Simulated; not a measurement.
# Sharvin conductance of Rh (Fm-3m), part 2 of 3

Wanted: the ballistic conductance of Rh (Fm-3m) along low-index directions, as a figure of merit for narrow wires.

unnamed code; plane-wave DFT, LDA, PAW files; ballistic transport by layer matching (Landauer), zero bias.

So far, lead conductance per cell (G₀): step 3 (current along the normal of (100)) 2.16.

## (4) Current along the normal of (110)

The cell is set up so that its first two vectors span the (110) plane. A perfect crystal passes every channel, so the count of right-moving states at the Fermi level is the result.

System of this step: Rh. Symmetry: Fm-3m, No. 225, cubic system. The conventional cell has a = 3.796 Å, b = 3.796 Å, c = 3.796 Å, α = 90.00°, β = 90.00°, γ = 90.00°. Rh has 12 Rh at 2.68 Å nearest. built on the (1 1 0) plane.

Input file input.yaml:

```yaml
crystal:
  lattice:
    - [2.6839652093, 0.0, 0.0]
    - [0.0, 3.7957, 0.0]
    - [0.0, 0.0, 5.3679304187]
  atoms:
    - { symbol: Rh, position: [0.0, 0.0, 0.0] }
    - { symbol: Rh, position: [0.5, 0.5, 0.25] }
    - { symbol: Rh, position: [0.0, 0.0, 0.5] }
    - { symbol: Rh, position: [0.5, 0.5, 0.75] }
hamiltonian:
  xc: lda
scf:
  occupations: { method: fermi_dirac, width: 0.1 }
kpoints:
  mp_grid: { grid: [15, 11, 8] }
output:
  transmission:
    leads: [[0, 0]]
    kmesh: [30, 22]
    e_range: [-0.27, 0.27]
    de: 0.036
```

Run with:

```console
$ dft run input.yaml --threads 2 --pin off --max-ram 4096MiB --backend cpu --events-out ev --progress --plain --runs-dir out
```

Numbers of over 12 decimals in the logs are rounded to 6 here.

The program printed:

```text
[...]
Crystal: 4 atoms, lattice volume = 54.686 Å³
Basis set: ecut = 420 eV, 1065 PW (Γ)
Bands: 41, of which v1, the nominal top of the filled ones, is band 34 counted from 1 (33 counted from 0)
Symmetry: 32 space group operations
[...]
k-points: 240 of 1320
[...]
SCF iter   1: F=—  HF=-25114.634110 eV  |F-HF|=—  |Δ(HF+E_count)|=         —  Δρ=1.06e-2  dr2=3.50e-2  ethr=1.77e-3  ⟨swp⟩=5.6  Hψ=33590  notcnv=0  defer=7
[...]
SCF iter   6: F=-25114.625237 eV  HF=-25114.625237 eV  |F-HF|=3.00e-9  |Δ(HF+E_count)|=   3.74e-8  Δρ=4.97e-6  dr2=9.63e-9  ethr=1.47e-10  ⟨swp⟩=2.4  Hψ=19900  notcnv=0
SCF 1 converged in 6 iterations: F = -25114.625237 eV  dr2 = 9.63e-9
[...]
transmission: 220 of 2112 steps passed
transmission: 429 of 2112 steps passed
[...]
transmission: 2112 of 2112 steps passed
SCF converged after 6 iterations
Free energy (F): -25114.625237 eV
[...]
Internal energy: -25114.449253 eV  (E = F + TS)
E sigma→0 (E₀):  -25114.537245 eV
Entropy (-TS):   -0.175985 eV (-43.996 meV/atom)
Fermi energy:    22.225527 eV
[...]
--- Band table (eV; the first three rows and the last of 240) ---
  k-point 0: bands = [... 30 lower, 21.1120, 21.1120, 21.2362, 21.2363, 22.8014, 23.2343, 23.2349, 25.2958, ... 3 higher]
  k-point 1: bands = [... 30 lower, 20.7076, 21.1859, 21.2384, 21.5207, 22.6939, 22.7200, 23.1933, 24.1224, ... 3 higher]
  k-point 2: bands = [... 30 lower, 20.7494, 21.0461, 21.2620, 21.8149, 21.9172, 22.4007, 23.0718, 23.0890, ... 3 higher]
  k-point 239: bands = [... 30 lower, 20.2484, 20.2484, 22.5837, 22.5837, 22.5921, 22.5921, 27.2620, 27.2620, ... 3 higher]
--- Transmission ---
  basis      : 89 plane waves across, 11 finite elements along
  points     : 192, standing for a mesh of 30 x 22
[...]
crystal 0  : Rh4, at the sites [0, 0], period 5.3679 Å: whole cells are its period
[...]
filled         : 6.5 meV under the level at which it is neutral
    channels       : 3.057576e0 a spin
[...]
slowest decay  : 0.0424 /Å at (0.4333, 0.4091)
```

The job ended after 11 min (2 threads of Arm Neoverse V1, shared host; peak memory 0.57 GiB).

This step gave:

```
free energy                                : -25114.6252 eV
energy at zero smearing                    : -25114.5372 eV
Fermi energy                               : 22.23 eV
cell area                                  : 10.19 Å²
ballistic conductance of the lead          : 2.30e15 S/m²
estimated errors of the lead's conductance : 0, 3.4, 0.2 % (band edges, k-mesh, distance from neutral)
lead conductance per cell                  : 3.026 G₀
```

Per spin. The open channels, zone mean, lead by energy, zero at the Fermi level:

```csv
energy (eV),"open channels, zone mean, lead"
-0.270,2.86
-0.234,2.94
-0.198,2.97
-0.162,3.00
-0.126,2.98
-0.090,2.95
-0.054,2.93
-0.018,3.01
0.018,3.06
0.054,3.07
0.090,3.08
0.126,3.18
0.162,3.17
0.198,3.16
0.234,3.20
0.270,3.34
```

Open channels over k1 and k2. At -0.0180 eV from the Fermi level (the log's summary may quote the solved energy on the other side of it).

Values, 12 rows by 16 columns, each cell a mean:
```
0.84 0.33 3.47 3.76 3.71 4.00 3.68 3.55 4.37 3.51 3.93 3.85 3.76 3.85 1.64 0.55
0.00 0.15 3.32 3.95 4.00 4.00 3.99 3.23 2.88 3.86 4.00 4.00 3.98 3.92 1.65 0.00
0.80 0.91 2.52 2.36 3.16 3.45 3.71 2.57 2.52 3.30 3.53 3.45 2.65 2.45 1.79 0.96
3.45 2.98 1.79 1.85 2.00 2.00 3.07 3.60 3.87 3.62 2.24 2.00 2.00 1.60 2.38 3.33
5.27 4.84 3.47 1.84 2.00 2.08 2.92 4.00 4.00 3.60 2.47 2.00 2.00 1.93 4.47 5.27
6.00 6.00 4.70 2.89 2.00 2.13 3.07 4.00 4.00 3.60 2.67 2.00 2.22 3.60 5.64 6.00
6.00 5.64 3.99 2.02 2.00 2.13 3.07 4.00 4.00 3.60 2.67 2.00 2.00 2.44 5.08 6.00
4.18 3.96 2.18 1.80 2.00 2.01 2.87 3.83 4.00 3.55 2.23 2.00 2.00 1.54 3.24 4.18
1.95 1.51 2.19 1.96 2.40 2.55 3.37 3.08 3.20 3.54 2.74 2.55 2.15 1.99 1.88 1.84
0.13 0.49 2.96 3.45 3.85 4.00 3.96 2.78 2.47 3.59 4.00 4.00 3.60 3.42 1.73 0.27
0.14 0.05 3.47 3.71 3.95 4.00 3.92 3.26 3.48 3.61 3.99 3.98 3.87 3.82 1.61 0.09
1.79 1.22 3.76 4.00 3.76 3.42 3.76 4.58 5.58 3.89 3.58 3.66 3.88 4.00 2.79 1.04
```
Columns: k1 (b1) from -0.5 to 0.467; rows upwards: k2 (b2) from -0.5 to 0.455.

K parallel (0, 0); listed up to 1.5 Å⁻¹. The Im kz of the slowest decaying states by energy, zero at the Fermi level:

```csv
energy (eV),decay 1 (Å⁻¹),decay 2 (Å⁻¹),decay 3 (Å⁻¹),decay 4 (Å⁻¹)
-0.270,0.486,0.579,0.741,1.10
-0.234,0.496,0.580,0.743,1.10
-0.198,0.505,0.582,0.746,1.11
-0.162,0.514,0.583,0.748,1.11
-0.126,0.522,0.585,0.750,1.11
-0.090,0.531,0.586,0.752,1.12
-0.054,0.539,0.587,0.754,1.12
-0.018,0.547,0.589,0.756,1.13
0.018,0.554,0.590,0.758,1.13
0.054,0.561,0.591,0.760,1.13
0.090,0.568,0.592,0.762,1.14
0.126,0.575,0.594,0.764,1.14
0.162,0.582,0.595,0.766,1.14
0.198,0.588,0.596,0.768,1.14
0.234,0.595,0.597,0.770,1.15
0.270,0.598,0.601,0.771,1.15
```

The ballistic conductance of the lead is 2.3e15 S/m², 1.1 % under the 2.3e15 S/m² of the last finished run, within the error estimates, leads' steps apart, of 4 and 3.4 %.

## (5) Current along the normal of (111)

The cell is set up so that its first two vectors span the (111) plane. A perfect crystal passes every channel, so the count of right-moving states at the Fermi level is the result.

System of this step: Rh. Symmetry: Fm-3m, No. 225, cubic system. Conventional cell: a = 3.796 Å, b = 3.796 Å, c = 3.796 Å, α = 90.00°, β = 90.00°, γ = 90.00°. Nearest to Rh lie 12 Rh at 2.68 Å. built on the (1 1 1) plane.

Input file input.yaml:

```yaml
crystal:
  lattice:
    - [2.6839652093, 0.0, 0.0]
    - [-1.3419826047, 2.3243820542, 0.0]
    - [0.0, 0.0, 6.5743452503]
  atoms:
    - { symbol: Rh, position: [0.0, 0.0, 0.0] }
    - { symbol: Rh, position: [0.3333333333, 0.6666666667, 0.3333333333] }
    - { symbol: Rh, position: [0.6666666667, 0.3333333333, 0.6666666667] }
hamiltonian:
  xc: lda
scf:
  occupations: { method: fermi_dirac, width: 0.1 }
kpoints:
  mp_grid: { grid: [17, 17, 6] }
output:
  transmission:
    leads: [[0, 0]]
    kmesh: [36, 36]
    e_range: [-0.27, 0.27]
    de: 0.036
```

The program printed:

```text
[...]
Crystal: 3 atoms, lattice volume = 41.014 Å³
Basis set: ecut = 420 eV, 819 PW (Γ)
Bands: 31, of which v1, the nominal top of the filled ones, is band 26 counted from 1 (25 counted from 0)
Symmetry: 36 space group operations
[...]
k-points: 180 of 1734
[...]
SCF iter   1: F=—  HF=-18835.975991 eV  |F-HF|=—  |Δ(HF+E_count)|=         —  Δρ=1.05e-2  dr2=2.58e-2  ethr=1.77e-3  ⟨swp⟩=5.3  Hψ=19653  notcnv=0
[...]
SCF iter   6: F=-18835.969920 eV  HF=-18835.969920 eV  |F-HF|=4.31e-9  |Δ(HF+E_count)|=   2.91e-8  Δρ=5.55e-6  dr2=1.02e-8  ethr=1.96e-10  ⟨swp⟩=2.0  Hψ=11127  notcnv=0
SCF 1 converged in 6 iterations: F = -18835.969920 eV  dr2 = 1.02e-8
[...]
transmission: 156 of 1524 steps passed
transmission: 312 of 1524 steps passed
[...]
transmission: 1524 of 1524 steps passed
SCF converged after 6 iterations
Free energy (F): -18835.969920 eV
[...]
Internal energy: -18835.842174 eV  (E = F + TS)
E sigma→0 (E₀):  -18835.906047 eV
Entropy (-TS):   -0.127746 eV (-42.582 meV/atom)
Fermi energy:    22.225351 eV
[...]
--- Band table (eV; the first three rows and the last of 180) ---
  k-point 0: bands = [... 22 lower, 20.1804, 20.1804, 21.2368, 21.2368, 21.9988, 21.9988, 21.9988, 21.9988, ... 1 higher]
  k-point 1: bands = [... 22 lower, 19.4223, 21.2087, 21.2087, 21.3567, 21.5768, 21.5768, 22.4107, 22.4107, ... 1 higher]
  k-point 2: bands = [... 22 lower, 19.4850, 21.1482, 21.1482, 21.2601, 21.2601, 22.4310, 22.7095, 22.7095, ... 1 higher]
  k-point 179: bands = [... 22 lower, 20.9260, 20.9260, 22.6141, 22.7261, 22.7261, 28.5568, 29.3245, 29.3245, ... 1 higher]
--- Transmission ---
  basis      : 55 plane waves across, 12 finite elements along
  points     : 127, standing for a mesh of 36 x 36
[...]
crystal 0  : Rh3, at the sites [0, 0], period 6.5743 Å: whole cells are its period
[...]
filled         : 5.0 meV under the level at which it is neutral
    channels       : 1.750000e0 a spin
[...]
slowest decay  : 0.1178 /Å at (0.4167, 0.1667)
```

Run time: 2.3 min. Hardware: 2 threads; peak memory 0.41 GiB; 2.6 min of CPU time.

Numbers from this step:

```
free energy                                : -18835.9699 eV
energy at zero smearing                    : -18835.9060 eV
cell area                                  : 6.239 Å²
ballistic conductance of the lead          : 2.18e15 S/m²
estimated errors of the lead's conductance : 0, 2.6, 0.1 % (band edges, k-mesh, distance from neutral)
lead conductance per cell                  : 1.758 G₀
```

Per spin. Open channels, zone mean, lead against energy, zero at the Fermi level:

```csv
energy (eV),"open channels, zone mean, lead"
-0.270,1.72
-0.234,1.67
-0.198,1.70
-0.162,1.73
-0.126,1.73
-0.090,1.78
-0.054,1.75
-0.018,1.75
0.018,1.75
0.054,1.75
0.090,1.79
0.126,1.88
0.162,1.90
0.198,1.90
0.234,1.92
0.270,1.95
```

Open channels over k1 and k2. At -0.0180 eV from the Fermi level (the log's summary may quote the solved energy on the other side of it).

Ten even steps from '_' (0.39) to '@' (3.00), each cell a mean:
```
%%@@@@**--**--::::::::::::::**--**%%@@@@****::==::::::::::::::::==::==**
****##****@@**++::::::::::::****@@**####**++::::__::::::::::::::::__::--
====**%%%%@@####**%%******%%%%######%%%%%%==**==::::==::==::::====::::==
::::==**@@************======************%%##**::::::::::::::##::::::::::
::::::--##********************************##**::::::::::::::::==::::::::
::::::::==@@********************************%%%%::::::::::::::::==::::::
::::::::::@@::********************************==##==::::::::::::::..::::
::::::::==@@::**********************************==++##++::::::::==..::==
**==****##%%******************************************%%**##****========
##****%%@@************************####**********************%%@@++**####
@@@@%%**##%%**********************@@@@%%**********************@@****@@@@
%%%%%%****@@##**********************%%%%************************@@##**%%
**++++++--####%%************************************************@@##**--
====::::**========##%%==************************************==@@**======
::::::__::::::::::::::##++==********************************::@@::::::::
::::::::==::::::::::::::==##********************************++@@::::::::
::::::::::==::::::::::::::==%%********************************%%**::::::
::::::::::::==::::::::::::::**%%##************++++++************@@++--::
::::::::::====::==::::::::::**++@@%%%%******%%######%%%%******%%@@%%**==
**==::__==::::::::::==::__======******%%@@%%**==::::::====%%%%@@******==
##++--..--::::::::::::::..--::****@@@@##**++**::::::::::::::++**++**@@@@
@@%%**==**::::::::::::::::--==****@@@@@@**==**::::::::::::::::--==**##@@
```
Columns: k1 (b1) from -0.5 to 0.472; rows upwards: k2 (b2) from -0.5 to 0.472.

K parallel (0, 0); listed up to 1.5 Å⁻¹. The Im kz of the slowest decaying states by energy, zero at the Fermi level:

```csv
energy (eV),decay 1 (Å⁻¹),decay 2 (Å⁻¹)
-0.270,0.583,0.750
-0.234,0.593,0.752
-0.198,0.603,0.754
-0.162,0.612,0.756
-0.126,0.621,0.759
-0.090,0.630,0.761
-0.054,0.638,0.763
-0.018,0.646,0.765
0.018,0.654,0.767
0.054,0.661,0.769
0.090,0.669,0.771
0.126,0.676,0.773
0.162,0.683,0.775
0.198,0.690,0.777
0.234,0.696,0.779
0.270,0.703,0.781
```

The ballistic conductance of the lead is 2.2e15 S/m², 5.1 % under the 2.3e15 S/m² of the last finished run, no more than the error estimates, leads' steps apart, of 3.4 and 2.6 % together.

## (6) Current along the normal of (211)

The cell is set up so that its first two vectors span the (211) plane. A perfect crystal passes every channel, so the count of right-moving states at the Fermi level is the result.

System of this step: Rh. Symmetry: Fm-3m, No. 225, cubic system. The conventional cell has a = 3.796 Å, b = 3.796 Å, c = 3.796 Å, α = 90.00°, β = 90.00°, γ = 90.00°. Rh has 12 Rh at 2.68 Å nearest. built on the (2 1 1) plane.

Input file input.yaml:

```yaml
crystal:
  lattice:
    - [6.5743452503, 0.0, 0.0]
    - [0.0, 2.6839652093, 0.0]
    - [0.0, 0.0, 4.6487641083]
  atoms:
    - { symbol: Rh, position: [0.0, 0.0, 0.0] }
    - { symbol: Rh, position: [0.3333333333, 0.5, 0.1666666667] }
    - { symbol: Rh, position: [0.6666666667, 0.0, 0.3333333333] }
    - { symbol: Rh, position: [0.0, 0.5, 0.5] }
    - { symbol: Rh, position: [0.3333333333, 0.0, 0.6666666667] }
    - { symbol: Rh, position: [0.6666666667, 0.5, 0.8333333333] }
hamiltonian:
  xc: lda
scf:
  occupations: { method: fermi_dirac, width: 0.1 }
kpoints:
  mp_grid: { grid: [6, 15, 9] }
output:
  transmission:
    leads: [[0, 0]]
    kmesh: [14, 30]
    e_range: [-0.27, 0.27]
    de: 0.036
```

The program printed:

```text
[...]
Crystal: 6 atoms, lattice volume = 82.029 Å³
Basis set: ecut = 420 eV, 1599 PW (Γ)
Bands: 62, of which v1, the nominal top of the filled ones, is band 51 counted from 1 (50 counted from 0)
Symmetry: 24 space group operations
[...]
k-points: 224 of 810
[...]
SCF iter   1: F=—  HF=-37671.953697 eV  |F-HF|=—  |Δ(HF+E_count)|=         —  Δρ=1.06e-2  dr2=5.35e-2  ethr=1.77e-3  ⟨swp⟩=5.3  Hψ=45720  notcnv=0  defer=139
[...]
SCF iter   6: F=-37671.940482 eV  HF=-37671.940482 eV  |F-HF|=3.82e-9  |Δ(HF+E_count)|=   6.22e-8  Δρ=5.01e-6  dr2=1.35e-8  ethr=9.80e-11  ⟨swp⟩=5.0  Hψ=29513  notcnv=0
SCF 1 converged in 6 iterations: F = -37671.940482 eV  dr2 = 1.35e-8
[...]
transmission: 156 of 1536 steps passed
transmission: 312 of 1536 steps passed
[...]
transmission: 1536 of 1536 steps passed
SCF converged after 6 iterations
Free energy (F): -37671.940482 eV
[...]
Internal energy: -37671.681778 eV  (E = F + TS)
E sigma→0 (E₀):  -37671.811130 eV
Entropy (-TS):   -0.258704 eV (-43.117 meV/atom)
Fermi energy:    22.223577 eV
[...]
--- Band table (eV; the first three rows and the last of 224) ---
  k-point 0: bands = [... 47 lower, 21.2353, 21.9969, 21.9969, 21.9970, 21.9970, 22.8002, 22.8751, 22.8751, ... 7 higher]
  k-point 1: bands = [... 47 lower, 21.2373, 21.7246, 22.0857, 22.2445, 22.5355, 22.6831, 22.7259, 22.8339, ... 7 higher]
  k-point 2: bands = [... 47 lower, 21.2563, 21.4443, 22.1473, 22.2917, 22.4065, 22.4565, 22.5881, 22.5919, ... 7 higher]
  k-point 223: bands = [... 47 lower, 22.4307, 22.7788, 22.8089, 22.9405, 22.9511, 22.9673, 22.9726, 23.0547, ... 7 higher]
--- Transmission ---
  basis      : 153 plane waves across, 12 finite elements along
  points     : 128, standing for a mesh of 14 x 30
[...]
crystal 0  : Rh6, at the sites [0, 0], period 4.6488 Å: whole cells are its period
[...]
filled         : 7.3 meV under the level at which it is neutral
    channels       : 5.219048e0 a spin
[...]
```

Elapsed: 28 min, on 2 threads; peak memory 0.89 GiB.

This step gave:

- free energy: -37671.9405 eV
- energy at zero smearing: -37671.8111 eV
- Fermi energy: 22.22 eV
- cell area: 17.65 Å²
- ballistic conductance of the lead: 2.29e15 S/m²
- estimated errors of the lead's conductance: 0, 3.2, 0.2 % (band edges, k-mesh, distance from neutral)
- lead conductance per cell: 5.213 G₀

Per spin. Open channels, zone mean, lead against energy, zero at the Fermi level:

```csv
energy (eV),"open channels, zone mean, lead"
-0.270,5.01
-0.234,5.03
-0.198,5.10
-0.162,5.10
-0.126,5.16
-0.090,5.15
-0.054,5.11
-0.018,5.20
0.018,5.22
0.054,5.27
0.090,5.32
0.126,5.44
0.162,5.52
0.198,5.55
0.234,5.61
0.270,5.65
```

Open channels over k1 and k2. At -0.0180 eV from the Fermi level (the log's summary may quote the solved energy on the other side of it).

Values, 22 rows by 14 columns, each cell a mean:
```
3.5 2.7 4.0 5.0 5.7 6.0 6.0 6.0 6.0 6.0 5.7 5.0 4.0 2.7
2.0 2.0 2.9 5.0 5.0 5.5 6.0 8.1 6.0 5.5 5.0 5.0 2.9 2.0
4.9 5.0 3.6 4.9 6.5 7.2 7.5 8.3 7.5 7.2 6.5 4.9 3.6 5.0
2.7 3.3 4.0 4.0 4.7 5.0 6.3 6.0 6.3 5.0 4.7 4.0 4.0 3.3
4.0 4.0 4.6 4.0 4.6 5.0 4.4 4.8 4.4 5.0 4.6 4.0 4.6 4.0
4.0 4.0 4.9 4.1 4.9 5.0 5.0 4.3 5.0 5.0 4.9 4.1 4.9 4.0
4.0 4.0 4.0 5.0 4.4 5.4 6.0 6.0 6.0 5.4 4.4 5.0 4.0 4.0
4.0 4.0 4.0 4.3 6.3 6.0 6.7 6.7 6.7 6.0 6.3 4.3 4.0 4.0
4.0 4.7 4.9 5.9 6.8 7.1 6.5 6.8 6.5 7.1 6.8 5.9 4.9 4.7
4.9 4.5 5.5 6.0 6.5 7.5 8.0 6.9 8.0 7.5 6.5 6.0 5.5 4.5
6.0 5.7 6.7 6.7 7.0 7.0 8.0 8.0 8.0 7.0 7.0 6.7 6.7 5.7
5.5 4.7 5.7 6.0 6.7 7.3 8.0 7.5 8.0 7.3 6.7 6.0 5.7 4.7
4.0 4.5 5.0 6.0 6.5 7.5 6.9 6.5 6.9 7.5 6.5 6.0 5.0 4.5
4.0 4.2 4.2 4.5 6.9 6.2 6.7 6.9 6.7 6.2 6.9 4.5 4.2 4.2
4.0 4.0 4.0 5.0 4.7 5.7 6.0 6.0 6.0 5.7 4.7 5.0 4.0 4.0
4.0 4.0 4.6 4.4 4.6 5.0 5.4 4.8 5.4 5.0 4.6 4.4 4.6 4.0
4.0 4.0 4.9 4.0 4.9 5.0 4.3 4.3 4.3 5.0 4.9 4.0 4.9 4.0
3.2 3.6 4.0 4.0 4.4 5.0 5.8 6.0 5.8 5.0 4.4 4.0 4.0 3.6
4.7 5.0 4.0 4.7 6.3 7.0 7.7 7.3 7.7 7.0 6.3 4.7 4.0 5.0
2.3 2.3 2.5 5.0 5.1 5.4 6.1 9.1 6.1 5.4 5.1 5.0 2.5 2.3
2.9 2.5 4.0 5.0 5.5 6.0 6.0 6.0 6.0 6.0 5.5 5.0 4.0 2.5
2.5 5.2 4.0 4.3 6.0 6.0 6.0 6.0 6.0 6.0 6.0 4.3 4.0 5.2
```
Columns: k1 (b1) from -0.5 to 0.429; rows upwards: k2 (b2) from -0.5 to 0.467.

K parallel (0, 0); listed up to 1.5 Å⁻¹. Im kz of the slowest decaying states against energy, zero at the Fermi level:

```csv
energy (eV),decay 1 (Å⁻¹),decay 2 (Å⁻¹),decay 3 (Å⁻¹),decay 4 (Å⁻¹)
-0.270,0.485,0.522,0.684,0.751
-0.234,0.495,0.526,0.686,0.754
-0.198,0.505,0.529,0.689,0.756
-0.162,0.514,0.532,0.691,0.759
-0.126,0.523,0.535,0.693,0.761
-0.090,0.531,0.538,0.696,0.763
-0.054,0.539,0.542,0.698,0.766
-0.018,0.545,0.548,0.700,0.768
0.018,0.548,0.555,0.702,0.771
0.054,0.550,0.563,0.704,0.773
0.090,0.553,0.570,0.707,0.775
0.126,0.556,0.578,0.709,0.777
0.162,0.559,0.585,0.711,0.780
0.198,0.562,0.591,0.713,0.782
0.234,0.564,0.598,0.715,0.784
0.270,0.567,0.605,0.717,0.786
```

The ballistic conductance of the lead is 2.3e15 S/m², 4.8 % over the 2.2e15 S/m² of the last finished run, no more than the error estimates, leads' steps apart, of 2.6 and 3.2 % together.

[end of part 2 of 3]

[Logs are printed without paths, hosts, clocks, repeated set-up lines and the standing remarks that a program may print on its own settings, such as how far it seeks lower states.]

[Hosts, paths, dates, database ids (printed as entryN), source tags and the programs' standing remarks are cut or masked in the printed files.]
